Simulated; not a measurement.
# YbSe (Fm-3m): vibrational entropy S against temperature, fitted and tested on a withheld row

The database entry behind the starting cell is an old determination (1939), so it need not match the best structure at ambient conditions.

System: YbSe (Fm-3m), 1 Yb and 1 Se in the cell. Cell as run: a = 4.134, b = 4.134, c = 4.134 Å, angles 60.0, 60.0, 60.0°, 2 atoms. From the study “Lattice dynamics of YbSe (Fm-3m)”.

Method: DFT PBEsol+U, scalar-relativistic, plane waves, PAW. Settings shared by all rows: cutoff 420 eV, 8×8×8 k-mesh, 4×4×4 q-mesh, fixed occupations, U eff Yb: 6.0 eV, Hubbard terms Yb f U_eff 6 eV. The program's warnings: metallic iterate. Without the field, the optical modes at Γ form one degenerate level at 133 cm⁻¹. With the macroscopic field of the longitudinal modes the top of the zone-centre spectrum lies at 180 cm⁻¹, against 133 cm⁻¹ without it. The phonon runs are without spin polarisation, although Yb often carries a moment. Spin-orbit coupling is left out, which can matter for the heavy elements here. These are harmonic frequencies at zero temperature: anharmonic shifts, linewidths and thermal expansion are left out.

Harmonic thermodynamic functions per atom, from the density of states. Interpolated from a 4×4×4 q mesh.

The table, with one value held back:

```csv
temperature (K),vibrational entropy S (J/mol-atom/K)
0,0.00
50,6.60
100,17.92
200,33.24
300,42.95
400,?
500,55.48
600,60.00
700,63.82
800,67.14
900,70.06
1000,72.68
```

**Question.** What vibrational entropy S should the row at temperature = 400 K hold? Fit a suitable law to the other rows.

**Law.** At high temperature the harmonic entropy is S = 3R [ln(T/θ₀) + 1] + b/T², with kθ₀ the geometric mean of ħω, so S − 3R ln T is a straight line in 1/T² (3R = 24.943 J/(mol K), T in K). Only rows from 300 K up are used. In symbols, S − 3R ln T = c0 + c1 (10⁴/T²), with vibrational entropy S in J/mol-atom/K.

**Fit.** Least squares on 7 rows: the means are 0.0338953 for 10⁴/T² and -99.5482 for S − 3R ln T; the sums about the means are Sxx = 0.00758787 and Sxy = 0.022283. So c1 = Sxy/Sxx = 2.9367 and c0 = -99.5482 − c1 × 0.0338953 = -99.6477.

```csv
temperature (K),10⁴/T²,S − 3R ln T,computed,fit,computed − fit
300,0.11111,-99.3217,42.95,42.950,0.000
500,0.04,-99.5335,55.48,55.483,-0.003
600,0.027778,-99.5612,60.00,59.995,0.005
700,0.020408,-99.5862,63.82,63.818,0.002
800,0.015625,-99.5969,67.14,67.135,0.005
900,0.012346,-99.6149,70.06,70.063,-0.003
1000,0.01,-99.6229,72.68,72.685,-0.005
```

The intercept is 3R (1 − ln θ₀), so θ₀ = exp(1 − c0/3R) = 148 K, or 103 cm⁻¹.

**Prediction.** At temperature = 400 K, 10⁴/T² = 0.0625, the fit gives S − 3R ln T = -99.4642, so the law predicts 49.983 J/mol-atom/K. The computed value is 49.98 J/mol-atom/K, within one unit of its last digit of the prediction. The row lies between fitted rows, so this is an interpolation.

Cost of the run (DFPT phonons, PBEsol+U, YbSe, 2 atoms, k-mesh 8×8×8, cutoff 420 eV, q-mesh 4×4×4): 62 s of wall time on 8 threads of Intel Xeon 6975P-C (Granite Rapids), shared host.

[Logs are printed without paths, hosts, clocks, repeated set-up lines and the standing remarks that a program may print on its own settings, such as how far it seeks lower states.]

[Hosts, paths, dates, database ids (printed as entryN), source tags and the programs' standing remarks are cut or masked in the printed files.]
